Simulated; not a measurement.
**The substitutional impurity W_Si in SiO2 (P3_121) at charge −1**

One charge state (−1) of a substitutional impurity in SiO2 (P3_121), run in a cell of 72 host atoms with 1 Si taken out and 1 W put in.

Main program and level: unnamed code; plane-wave PAW DFT, r2SCAN; relaxation and single points of a defect supercell at fixed charge in a uniform background.

### 1. The structure

The cell holds 72 atoms: 23 Si, 48 O and 1 W. Its edges and angles: a = 9.842 Å, b = 9.842 Å, c = 10.833 Å, α = 90.0°, β = 90.0°, γ = 120.0°. It derives from SiO2 (space group P3_121). Nearest the centre at fractional (0.266, 0.266, 0.500): W10 at 0.00 Å, O9 at 1.61 Å, O14 at 1.61 Å, O16 at 1.62 Å, O4 at 1.62 Å, Si30 at 3.06 Å, Si38 at 3.06 Å, Si12 at 3.06 Å. The cell carries charge −1.

The host's dielectric constants go in as inputs: (2.49, 2.49, 2.52) for the electrons alone, (4.64, 4.64, 4.86) with the ions, computed on the host (DFPT, PBEsol, on the r2SCAN cell), and a cell off the functional's own equilibrium shifts the ionic part.

The cell's shortest repeat is 9.8 Å.

The total moment is held at 3 μB.

### 2. Relaxing the atoms, r2SCAN

Random displacements of about 0.05 Å break the site symmetry at the start, so that the relaxation can reach a distorted minimum if there is one. Forces are taken at one point at (¼, ¼, ¼). The cell holds 1 electron more than the neutral one, with a uniform background that keeps it neutral on the whole. The moment is locked at 3 μB to get this spin state; other moments, where tried, are runs of their own.

Input file qm1_M3.relax/input.yaml:

```yaml
crystal:
  lattice:
    - [9.84220413, 0.0, 0.0]
    - [-4.92110207, 8.52359881, 0.0]
    - [0.0, 0.0, 10.83306953]
  atoms:
    - { symbol: Si, position: [0.26551436, 0.26551436, 0.0] }
    - { symbol: Si, position: [0.0, 0.23448564, 0.33333333] }
    - { symbol: Si, position: [0.23448564, 0.0, 0.16666667] }
    - { symbol: O, position: [0.13451903, 0.2066065, 0.39229212] }
    - { symbol: O, position: [0.2933935, 0.42791253, 0.05895878] }
    - { symbol: O, position: [0.07208747, 0.36548097, 0.22562545] }
    - { symbol: O, position: [0.2066065, 0.13451903, 0.10770788] }
    - { symbol: O, position: [0.36548097, 0.07208747, 0.27437455] }
    - { symbol: O, position: [0.42791253, 0.2933935, 0.44104122] }
    - { symbol: W, position: [0.26551436, 0.26551436, 0.5], spin: 3.0 }
    - { symbol: Si, position: [0.0, 0.23448564, 0.83333333] }
    - { symbol: Si, position: [0.23448564, 0.0, 0.66666667] }
    - { symbol: O, position: [0.13451903, 0.2066065, 0.89229212] }
    - { symbol: O, position: [0.2933935, 0.42791253, 0.55895878] }
    - { symbol: O, position: [0.07208747, 0.36548097, 0.72562545] }
    - { symbol: O, position: [0.2066065, 0.13451903, 0.60770788] }
    - { symbol: O, position: [0.36548097, 0.07208747, 0.77437455] }
    - { symbol: O, position: [0.42791253, 0.2933935, 0.94104122] }
    - { symbol: Si, position: [0.26551436, 0.76551436, 0.0] }
    - { symbol: Si, position: [0.0, 0.73448564, 0.33333333] }
    - { symbol: Si, position: [0.23448564, 0.5, 0.16666667] }
    - { symbol: O, position: [0.13451903, 0.7066065, 0.39229212] }
    - { symbol: O, position: [0.2933935, 0.92791253, 0.05895878] }
    - { symbol: O, position: [0.07208747, 0.86548097, 0.22562545] }
    - { symbol: O, position: [0.2066065, 0.63451903, 0.10770788] }
    - { symbol: O, position: [0.36548097, 0.57208747, 0.27437455] }
    - { symbol: O, position: [0.42791253, 0.7933935, 0.44104122] }
    - { symbol: Si, position: [0.26551436, 0.76551436, 0.5] }
    - { symbol: Si, position: [0.0, 0.73448564, 0.83333333] }
    - { symbol: Si, position: [0.23448564, 0.5, 0.66666667] }
    - { symbol: O, position: [0.13451903, 0.7066065, 0.89229212] }
    - { symbol: O, position: [0.2933935, 0.92791253, 0.55895878] }
    - { symbol: O, position: [0.07208747, 0.86548097, 0.72562545] }
    - { symbol: O, position: [0.2066065, 0.63451903, 0.60770788] }
    - { symbol: O, position: [0.36548097, 0.57208747, 0.77437455] }
    - { symbol: O, position: [0.42791253, 0.7933935, 0.94104122] }
    - { symbol: Si, position: [0.76551436, 0.26551436, 0.0] }
    - { symbol: Si, position: [0.5, 0.23448564, 0.33333333] }
    - { symbol: Si, position: [0.73448564, 0.0, 0.16666667] }
    - { symbol: O, position: [0.63451903, 0.2066065, 0.39229212] }
    - { symbol: O, position: [0.7933935, 0.42791253, 0.05895878] }
    - { symbol: O, position: [0.57208747, 0.36548097, 0.22562545] }
    - { symbol: O, position: [0.7066065, 0.13451903, 0.10770788] }
    - { symbol: O, position: [0.86548097, 0.07208747, 0.27437455] }
    - { symbol: O, position: [0.92791253, 0.2933935, 0.44104122] }
    - { symbol: Si, position: [0.76551436, 0.26551436, 0.5] }
    - { symbol: Si, position: [0.5, 0.23448564, 0.83333333] }
    - { symbol: Si, position: [0.73448564, 0.0, 0.66666667] }
    - { symbol: O, position: [0.63451903, 0.2066065, 0.89229212] }
    - { symbol: O, position: [0.7933935, 0.42791253, 0.55895878] }
    - { symbol: O, position: [0.57208747, 0.36548097, 0.72562545] }
    - { symbol: O, position: [0.7066065, 0.13451903, 0.60770788] }
    - { symbol: O, position: [0.86548097, 0.07208747, 0.77437455] }
    - { symbol: O, position: [0.92791253, 0.2933935, 0.94104122] }
    - { symbol: Si, position: [0.76551436, 0.76551436, 0.0] }
    - { symbol: Si, position: [0.5, 0.73448564, 0.33333333] }
    - { symbol: Si, position: [0.73448564, 0.5, 0.16666667] }
    - { symbol: O, position: [0.63451903, 0.7066065, 0.39229212] }
    - { symbol: O, position: [0.7933935, 0.92791253, 0.05895878] }
    - { symbol: O, position: [0.57208747, 0.86548097, 0.22562545] }
    - { symbol: O, position: [0.7066065, 0.63451903, 0.10770788] }
    - { symbol: O, position: [0.86548097, 0.57208747, 0.27437455] }
    - { symbol: O, position: [0.92791253, 0.7933935, 0.44104122] }
    - { symbol: Si, position: [0.76551436, 0.76551436, 0.5] }
    - { symbol: Si, position: [0.5, 0.73448564, 0.83333333] }
    - { symbol: Si, position: [0.73448564, 0.5, 0.66666667] }
    - { symbol: O, position: [0.63451903, 0.7066065, 0.89229212] }
    - { symbol: O, position: [0.7933935, 0.92791253, 0.55895878] }
    - { symbol: O, position: [0.57208747, 0.86548097, 0.72562545] }
    - { symbol: O, position: [0.7066065, 0.63451903, 0.60770788] }
    - { symbol: O, position: [0.86548097, 0.57208747, 0.77437455] }
    - { symbol: O, position: [0.92791253, 0.7933935, 0.94104122] }
  host:
    repeats: [2, 2, 2]
    atoms:
      - { symbol: Si, position: [0.53102872, 0.53102872, 0.0] }
      - { symbol: Si, position: [0.0, 0.46897128, 0.66666667] }
      # ... 7 more atoms of the perfect host
total_charge: -1
basis:
  ecutwfc: 500
  xc_grid: 2
hamiltonian:
  xc: r2scan
  pseudopotentials: { kind: paw, paw: { folder: soft_1 } }
kpoints:
  mp_grid: { grid: [1, 1, 1], shift: [0.25, 0.25, 0.25] }
magnetization:
  spin_polarized: true
  initial_magnetization: 3
  spin_locking: { lock_magnetization: hard }
scf:
  occupations: { method: fixed }
  max_iter: 80
output:
  forces: true
  charged_corrections:
    epsilon: [2.49, 2.49, 2.52]
    static_epsilon: [4.64, 4.64, 4.86]
    defect_position: [0.265514, 0.265514, 0.5]
relax:
  f_tol: 0.02
  max_steps: 80
  random_displacement: { amplitude: 0.05, seed: 1855 }
checkpoint:
  write: "../qm1_M3.relax.run"
  compress: false
  write_wavefunctions: true
  write_every: 100000
```

Run with:

```
> dft run input.yaml --threads 4 --pin off --max-ram 15073MiB --backend cpu --events-out ev --progress --plain --runs-dir out
```

Numbers of over 12 decimals in the logs are rounded to 6 here.

What it wrote:

```text
[... repeated set-up lines and file paths are left out, and long positions are rounded to six places ...]
Warning: This run holds its total moment fixed (magnetization.spin_locking.lock_magnetization: hard) and mixes its density by anderson or broyden (scf.mixing.algorithm, typed or taken by auto). [...]
Engine: dft, aarch64-unknown-linux-gnu
Pseudopotentials: kind: paw
Pseudopotential: Si, paw, valence charge 4, recommended cutoff 500 eV (meta_gga), soft_1/Si.paw
Pseudopotential: O, paw, valence charge 6, recommended cutoff 500 eV (meta_gga), soft_1/O.paw
Pseudopotential: W, paw, valence charge 14, recommended cutoff 500 eV (meta_gga), soft_1/W.paw
Functional definition: r2SCAN
  parameter k0 = 0.174
  parameter k1 = 0.065
  parameter a1 = 4.9479
  exchange = r2scan_x(k0 = k0, k1 = k1, a1 = a1)
  correlation = r2scan_c
Crystal: 72 atoms, lattice volume = 908.797 Å³
Basis set: ecut = 500 eV, 23025 PW (Γ), exchange–correlation on 144×144×160 points (8 copies of the dense FFT grid, shifted against one another)
Bands: 271, of which v1, the nominal top of the filled ones, is band 198 counted from 1 (197 counted from 0)
Symmetry: 1 space group operations
k-points: 1
Non-local potential: Si, projectors of the file, l = 0: 2, l = 1: 2, l = 2: 1
Non-local potential: O, projectors of the file, l = 0: 2, l = 1: 2, l = 2: 1
Non-local potential: W, projectors of the file, l = 0: 3, l = 1: 2, l = 2: 2, l = 3: 1
PAW form: soft (Blöchl's): semilocal exchange-correlation on the pseudo side does not see the compensation charge
PAW frozen core: Si, regenerated for the run's functional (the file was generated under x = pbe(κ = 0.804, μ = 0.219515), c = pbe(β = 0.066725))
PAW frozen core: O, regenerated for the run's functional (the file was generated under x = pbe(κ = 0.804, μ = 0.219515), c = pbe(β = 0.066725))
PAW frozen core: W, regenerated for the run's functional (the file was generated under x = pbe(κ = 0.804, μ = 0.219515), c = pbe(β = 0.066725))
PAW one-centre angular grid: Si, 302 points (default); XC on 160 Gauss nodes
PAW one-centre angular grid: O, 302 points (default); XC on 160 Gauss nodes
PAW one-centre angular grid: W, 590 points (default); XC on 160 Gauss nodes
Initial density: superposition of atomic densities (chi_scale 0.1, normalization cell, long waves kept (reshape's long-wave potential 0.10 eV rms))
Starting moments: Σ|m| = 3 μB on 1 of 72 sites
Initial wavefunctions: pseudopotential atomic-orbital guess
Functional: x = r2scan, c = r2scan; τ floored in thin density (d = 2e-4 eV/Å³)
SCF iter   1: F=—  HF=-52480.812300 eV  |F-HF|=—  |Δ(HF+E_count)|=         —  Δρ=6.55e-2 (↑6.50e-2 ↓6.55e-2)  dr2=1.37e2  dr2_τ=4.39e0  dr2_m=1.56e0  M=3.000 μB ∫|m|=3.047 μB  β_m=1.20  ethr=3.10e-3  ⟨swp⟩=5.0  Hψ=1776  notcnv=0  defer=140
preconditioner: auto → Resta (q_TF=auto, 2.375 Å⁻¹)  ε∞=3.0  [insulator: Δε(μ)=0.316 eV  Ē_g=15.026 eV  n_scr=212 (ndim 8)  ℏωp=21.0 eV  f_vac=0.005  ε∞_Penn≈3.0]
spin=Collinear: Resta preconditioning applied to the charge; magnetization (m = ρ↑ − ρ↓) channel mixes plain (no charge-response kernel on spin).
SCF iter   2: F=—  HF=-52456.079716 eV  |F-HF|=—  |Δ(HF+E_count)|=    2.47e1  Δρ=3.25e-2 (↑3.25e-2 ↓3.21e-2)  dr2=3.66e1  dr2_τ=4.06e-1  dr2_m=1.63e-2  M=3.000 μB ∫|m|=3.060 μB  β_m=1.20  ethr=3.10e-3  ⟨swp⟩=3.0  Hψ=980  notcnv=0  defer=138  κ⁻¹=1.0e0(r=1)
SCF iter   3: F=—  HF=-52453.331642 eV  |F-HF|=—  |Δ(HF+E_count)|=    2.75e0  Δρ=1.62e-2 (↑1.60e-2 ↓1.62e-2)  dr2=5.06e0  dr2_τ=8.51e-2  dr2_m=2.48e-2  M=3.000 μB ∫|m|=3.066 μB  β_m=1.20  ethr=3.10e-3  ⟨swp⟩=3.0  Hψ=1102  notcnv=0  defer=138  κ⁻¹=6.6e-2(r=2)
SCF iter   4: F=—  HF=-52453.941787 eV  |F-HF|=—  |Δ(HF+E_count)|=   6.10e-1  Δρ=1.06e-2 (↑1.06e-2 ↓1.05e-2)  dr2=1.64e0  dr2_τ=4.20e-2  dr2_m=2.47e-3  M=3.000 μB ∫|m|=3.073 μB  β_m=1.20  ethr=1.28e-3  ⟨swp⟩=3.5  Hψ=865  notcnv=0  defer=142  κ⁻¹=8.0e-3(r=3)
SCF iter   5: F=—  HF=-52454.203320 eV  |F-HF|=—  |Δ(HF+E_count)|=   2.62e-1  Δρ=1.97e-3 (↑1.97e-3 ↓1.91e-3)  dr2=1.15e-1  dr2_τ=3.41e-3  dr2_m=3.14e-3  M=3.000 μB ∫|m|=3.074 μB  β_m=1.20  ethr=4.15e-4  ⟨swp⟩=3.5  Hψ=806  notcnv=0  defer=143  κ⁻¹=1.4e-3(r=4)
SCF iter   6: F=—  HF=-52454.243314 eV  |F-HF|=—  |Δ(HF+E_count)|=   4.00e-2  Δρ=9.05e-4 (↑9.05e-4 ↓8.88e-4)  dr2=1.78e-2  dr2_τ=5.28e-4  dr2_m=1.80e-4  M=3.000 μB ∫|m|=3.070 μB  β_m=1.20  ethr=2.92e-5  ⟨swp⟩=3.0  Hψ=885  notcnv=0  defer=143  κ⁻¹=2.4e-4(r=5)
SCF iter   7: F=—  HF=-52454.249527 eV  |F-HF|=—  |Δ(HF+E_count)|=   6.21e-3  Δρ=5.91e-4 (↑5.87e-4 ↓5.91e-4)  dr2=8.00e-3  dr2_τ=2.11e-4  dr2_m=1.60e-5  M=3.000 μB ∫|m|=3.070 μB  β_m=1.20  ethr=4.50e-6  ⟨swp⟩=2.0  Hψ=604  notcnv=0  defer=143  κ⁻¹=3.2e-5(r=6)
SCF iter   8: F=—  HF=-52454.255799 eV  |F-HF|=—  |Δ(HF+E_count)|=   6.27e-3  Δρ=1.97e-4 (↑1.97e-4 ↓1.85e-4)  dr2=8.42e-4  dr2_τ=2.11e-5  dr2_m=1.34e-5  M=3.000 μB ∫|m|=3.070 μB  β_m=1.20  ethr=2.03e-6  ⟨swp⟩=2.5  Hψ=870  notcnv=0  defer=143  κ⁻¹=4.1e-6(r=7)
SCF iter   9: F=—  HF=-52454.256332 eV  |F-HF|=—  |Δ(HF+E_count)|=   5.34e-4  Δρ=8.54e-5 (↑8.54e-5 ↓8.45e-5)  dr2=1.80e-4  dr2_τ=3.46e-6  dr2_m=1.38e-6  M=3.000 μB ∫|m|=3.070 μB  β_m=1.20  ethr=2.13e-7  ⟨swp⟩=2.0  Hψ=798  notcnv=0  defer=143  κ⁻¹=1.8e-6(r=8)
SCF iter  10: F=—  HF=-52454.256449 eV  |F-HF|=—  |Δ(HF+E_count)|=   1.17e-4  Δρ=4.23e-5 (↑4.23e-5 ↓4.23e-5)  dr2=4.35e-5  dr2_τ=9.89e-7  dr2_m=3.86e-7  M=3.000 μB ∫|m|=3.070 μB  β_m=1.20  ethr=4.56e-8  ⟨swp⟩=2.0  Hψ=692  notcnv=0  defer=143  κ⁻¹=8.8e-7(r=8)
SCF iter  11: F=-52454.256472 eV  HF=-52454.256466 eV  |F-HF|=5.69e-6  |Δ(HF+E_count)|=   1.65e-5  Δρ=2.01e-5 (↑2.01e-5 ↓1.87e-5)  dr2=7.53e-6  dr2_τ=2.55e-7  dr2_m=9.88e-8  M=3.000 μB ∫|m|=3.070 μB  ethr=2.53e-9  ⟨swp⟩=3.0  Hψ=1726  notcnv=0
SCF 1 converged in 11 iterations: F = -52454.256472 eV  dr2 = 7.53e-6
  greatest PAW one-centre occupation: 1.002 electrons in one spin orbital (limit 2), on the W atom at site 9 (counted from 0), in its partial waves of l = 1
relax step   1: F+E_penalty+E_count = -52454.25647165 eV  Δ(F+E_penalty+E_count) = +0.000e0 eV  max|allowed force component| = 2.071e1 eV/Å  Δτ_max = 0.0000 Å  (11 SCF iters, dr2 threshold 1.00e-5 eV, accepted)
[... the SCF cycles and remarks between the steps are left out from here to the last step ...]
relax step   2: F+E_penalty+E_count = -52463.35761705 eV  Δ(F+E_penalty+E_count) = -9.101e0 eV  max|allowed force component| = 5.210e0 eV/Å  Δτ_max = 0.1939 Å  (9 SCF iters, dr2 threshold 1.00e-4 eV, accepted)
[...]
relax step  11: F+E_penalty+E_count = -52467.78626439 eV  Δ(F+E_penalty+E_count) = -4.328e-3 eV  max|allowed force component| = 7.530e-2 eV/Å  Δτ_max = 0.0287 Å  (7 SCF iters, dr2 threshold 7.31e-6 eV, accepted)
relax step  12: F+E_penalty+E_count = -52467.78627267 eV  Δ(F+E_penalty+E_count) = -8.283e-6 eV  max|allowed force component| = 6.822e-2 eV/Å  Δτ_max = 0.0126 Å  (7 SCF iters, dr2 threshold 1.18e-6 eV, accepted)
relax step  13: F+E_penalty+E_count = -52467.78671175 eV  Δ(F+E_penalty+E_count) = -4.391e-4 eV  max|allowed force component| = 5.573e-2 eV/Å  Δτ_max = 0.0089 Å  (7 SCF iters, dr2 threshold 9.68e-7 eV, accepted)
relax step  14: F+E_penalty+E_count = -52467.78702779 eV  Δ(F+E_penalty+E_count) = -3.160e-4 eV  max|allowed force component| = 1.390e-2 eV/Å  Δτ_max = 0.0045 Å  (6 SCF iters, dr2 threshold 2.07e-6 eV, accepted)
iter 1 solved again at ethr=5.90e-11 eV; its pass at ethr=3.10e-3 eV (dr2=2.33e-7 eV) is discarded
SCF iter   1: F=—  HF=-52467.787028 eV  |F-HF|=—  |Δ(HF+E_count)|=         —  Δρ=3.13e-6 (↑2.87e-6 ↓3.13e-6)  dr2=2.32e-7  dr2_τ=5.83e-9  dr2_m=5.52e-9  M=3.000 μB ∫|m|=3.088 μB  β_m=1.20  ethr=5.90e-11  ⟨swp⟩=1.0  Hψ=1232  notcnv=0  defer=132
SCF iter   2: F=—  HF=-52467.787028 eV  |F-HF|=—  |Δ(HF+E_count)|=   7.63e-8  Δρ=2.07e-6 (↑2.02e-6 ↓2.07e-6)  dr2=1.20e-7  dr2_τ=2.06e-9  dr2_m=5.95e-10  M=3.000 μB ∫|m|=3.088 μB  β_m=1.20  ethr=5.88e-11  ⟨swp⟩=2.0  Hψ=705  notcnv=0  defer=132  κ⁻¹=1.0e0(r=1)
SCF iter   3: F=-52467.787028 eV  HF=-52467.787028 eV  |F-HF|=2.64e-8  |Δ(HF+E_count)|=   7.64e-8  Δρ=1.02e-6 (↑9.90e-7 ↓1.02e-6)  dr2=3.30e-8  dr2_τ=5.16e-10  dr2_m=2.16e-10  M=3.000 μB ∫|m|=3.088 μB  ethr=2.53e-11  ⟨swp⟩=3.5  Hψ=1343  notcnv=0
SCF 15 converged in 3 iterations: F = -52467.787028 eV  dr2 = 3.30e-8
relax step  15: F+E_penalty+E_count = -52467.78702785 eV  Δ(F+E_penalty+E_count) = -5.963e-8 eV  max|allowed force component| = 1.397e-2 eV/Å  Δτ_max = 0.0000 Å  (3 SCF iters, accepted)
NSCF: frozen V_eff on 1 k-points
the band table was solved once a step of the walk had ended and its energy, with any forces and stress, was formed, with the checks that follow a solve (2899 applications of the Hamiltonian). They found nothing against the state; [...]
iter 1 solved again at ethr=8.38e-12 eV; its pass at ethr=3.10e-3 eV (dr2=3.31e-8 eV) is discarded
SCF iter   1: F=—  HF=-52467.787028 eV  |F-HF|=—  |Δ(HF+E_count)|=         —  Δρ=1.02e-6 (↑9.90e-7 ↓1.02e-6)  dr2=3.30e-8  dr2_τ=5.16e-10  dr2_m=2.16e-10  M=3.000 μB ∫|m|=3.088 μB  β_m=1.20  ethr=8.38e-12  ⟨swp⟩=1.0  Hψ=1506  notcnv=0
SCF iter   2: F=-52467.787028 eV  HF=-52467.787028 eV  |F-HF|=1.66e-8  |Δ(HF+E_count)|=   1.26e-8  Δρ=7.58e-7 (↑7.52e-7 ↓7.58e-7)  dr2=1.99e-8  dr2_τ=2.59e-10  dr2_m=2.82e-11  M=3.000 μB ∫|m|=3.088 μB  ethr=8.36e-12  ⟨swp⟩=2.5  Hψ=948  notcnv=0
SCF 16 converged in 2 iterations: F = -52467.787028 eV  dr2 = 1.99e-8
NSCF: frozen V_eff on 1 k-points
the band table was solved once a step of the walk had ended and its energy, with any forces and stress, was formed, with the checks that follow a solve (1879 applications of the Hamiltonian). They found nothing against the state; [...]
SCF converged after 2 iterations
Stability not checked: this state was not tested for a lower state beside it, because the mixer in use, unlike msr1, does not test its closes by its own steps (another_mixer; see scf.mixing.algorithm and scf.lower_state_search)
Magnetization: 3.0000 μB (199.0000 up, 196.0000 down)
Absolute magnetization: 3.0918 μB (∫|ρ↑−ρ↓|, with the PAW one-centre terms)
Spin contamination: 0.0088 ħ² per cell (⟨S²⟩ above its minimum at these occupations)
Per-site moments (μB) at R_I (Å): [(3.1706822151932774e-5, 0.665514), (0.00477688, 0.650760), (0.000255263, 0.664065), [... 69 left out ...]
Free energy (F): -52467.787028 eV
Harris-Foulkes:  -52467.787028 eV  (|F-HF|=1.66e-8)
Internal energy: -52467.787028 eV  (E = F + TS)
E sigma→0 (E₀):  -52467.787028 eV
Fermi energy:    7.163350 (↑ 7.163350, ↓ 3.114713) eV
--- Per-component energies (eV) ---
  E_band       = -2137.278971
  E_kinetic    = 9789.437163
  E_local      = -24603.503117  (includes V_loc(G=0)·N_el)
  E_nonlocal   = 2951.010302
  E_hartree    = 9098.755066
  E_xc         = -4926.509877
  E_vxc        = -6434.567986  (∫ρ·V_xc dr)
  E_paw        = -28493.628987  (= ΣΔE_a)
  E_vpaw       = -2437.551374  (= ΣTr[D̂ρ^β])
  E_aug_tail   = 0.013592  (compensation charges beyond the density's cutoff)
  E_vtau       = 400.371840  (kinetic-family band-sum trace: ∫τ·v_τ [+ j·A + Jᵃ·Aᵃ] dr)
  E_ewald      = -16279.481880
  E_core_change = -3.879289  (= ΣΔE_core)
  E_smearing   = -0.000000  (= −TS)
  E_closure    = -0.000000  (closes the sum)
  E_deformation_potential = -12.104649  (in the stress; not in F)
  Σ components = -52467.787028   (vs F -52467.787028, Δ=0.00e0)
--- Forces (eV/Å), atoms counted from 1 ---
  atom   1  Si    -0.00206068    -0.00069479     0.00161134
  atom   2  Si     0.00480065    -0.00080211     0.00255223
  [... 1 atom left out ...]
  atom   4  O     -0.00228613     0.00513769     0.00012871
  [... 4 atoms left out ...]
  atom   9  O     -0.01193978     0.01084667     0.01076731
  atom  10  W     -0.00423928     0.00423808    -0.00534062
  [... 1 atom left out ...]
  atom  12  Si    -0.00316154     0.00053490    -0.00510901
  [... 1 atom left out ...]
  atom  14  O      0.00336427    -0.00120293    -0.00099041
  [... 1 atom left out ...]
  atom  16  O      0.00119499    -0.00601211     0.00430337
  [... 13 atoms left out ...]
  atom  30  Si    -0.00095351     0.00143952    -0.00324930
  [... 1 atom left out ...]
  atom  32  O     -0.00088012     0.00042605     0.00027013
  [... 5 atoms left out ...]
  atom  38  Si     0.01339803    -0.01396933    -0.01145322
  [... 34 atoms left out ...]
  max |Σ_I F_I| component: 2.21e-3 eV/Å
--- Charged-cell corrections in eV (Makov–Payne, q = -1.000 e, ε = [4.640, 4.640, 4.860]) ---
  F (periodic)     = -52467.787028  (uncorrected; the corrections below are reported, never added to it)
  E_corr1          = +0.447975  (monopole, q²α_M/2ε̄L, of the cell on which ε is isotropic)
  F Makov-Payne    = -52467.339053  (F + E_corr1; no measured alignment; for a localised charge, not one spread in a band: unchecked)
  no potential alignment in this run, which stands beside a crystal: run the host's input off dft write-host-input, and read the two finished runs by dft place-levels (neither reads a slab, a wire or a sheet, whose cell leaves a vacuum)
--- Band table (eV) ---
  k-point 0 ↑: bands = ["-70.1683", "-34.2038", "-33.9832", "-33.9765", [... 263 left out ...] "15.0437", "15.1158", "15.1679", "15.2000"]
  k-point 0 ↓: bands = ["-69.0774", "-32.9884", "-32.2814", "-32.2242", [... 263 left out ...] "15.0835", "15.1562", "15.2132", "15.2577"]
--- Relaxed structure (15 steps of the walk, 15 accepted, 0 SCFs on fresh bases) ---
  F+E_penalty+E_count = -52467.78702785 eV   max|allowed force component| = 1.397e-2 eV/Å
  atoms:
    - { symbol: Si, position: [0.272600, 0.270607, 3.9549778273037396e-5] }
    - { symbol: Si, position: [0.005524, 0.226059, 0.335053] }
    [... 1 atom left out ...]
    - { symbol: O, position: [0.131729, 0.185645, 0.385073] }
    [... 4 atoms left out ...]
    - { symbol: O, position: [0.518094, 0.345600, 0.425480] }
    - { symbol: W, position: [0.320374, 0.289627, 0.493337] }
    [... 1 atom left out ...]
    - { symbol: Si, position: [0.221653, 0.010108, 0.670750] }
    [... 1 atom left out ...]
    - { symbol: O, position: [0.254844, 0.442704, 0.543908] }
    [... 1 atom left out ...]
    - { symbol: O, position: [0.183947, 0.142957, 0.630597] }
    [... 13 atoms left out ...]
    - { symbol: Si, position: [0.219098, 0.507260, 0.665298] }
    [... 1 atom left out ...]
    - { symbol: O, position: [0.280349, 0.940361, 0.557883] }
    [... 5 atoms left out ...]
    - { symbol: Si, position: [0.531560, 0.236293, 0.321334] }
    [... 34 atoms left out ...]
```

The job ended after 11 min (4 threads of Arm Neoverse V1, shared host; peak memory 3.7 GiB).

(Continued in part 2 of 2.)

[Logs are printed without paths, hosts, clocks, repeated set-up lines and the standing remarks that a program may print on its own settings, such as how far it seeks lower states.]

[Hosts, paths, dates, database ids (printed as entryN), source tags and the programs' standing remarks are cut or masked in the printed files.]

[A defect's name tells the site on which it was built; relaxed atoms can leave that site.]

[For some hosts the program warned that the k-mesh of the response run may be too coarse for force constants and the static dielectric constant; such warnings are not shown here.]
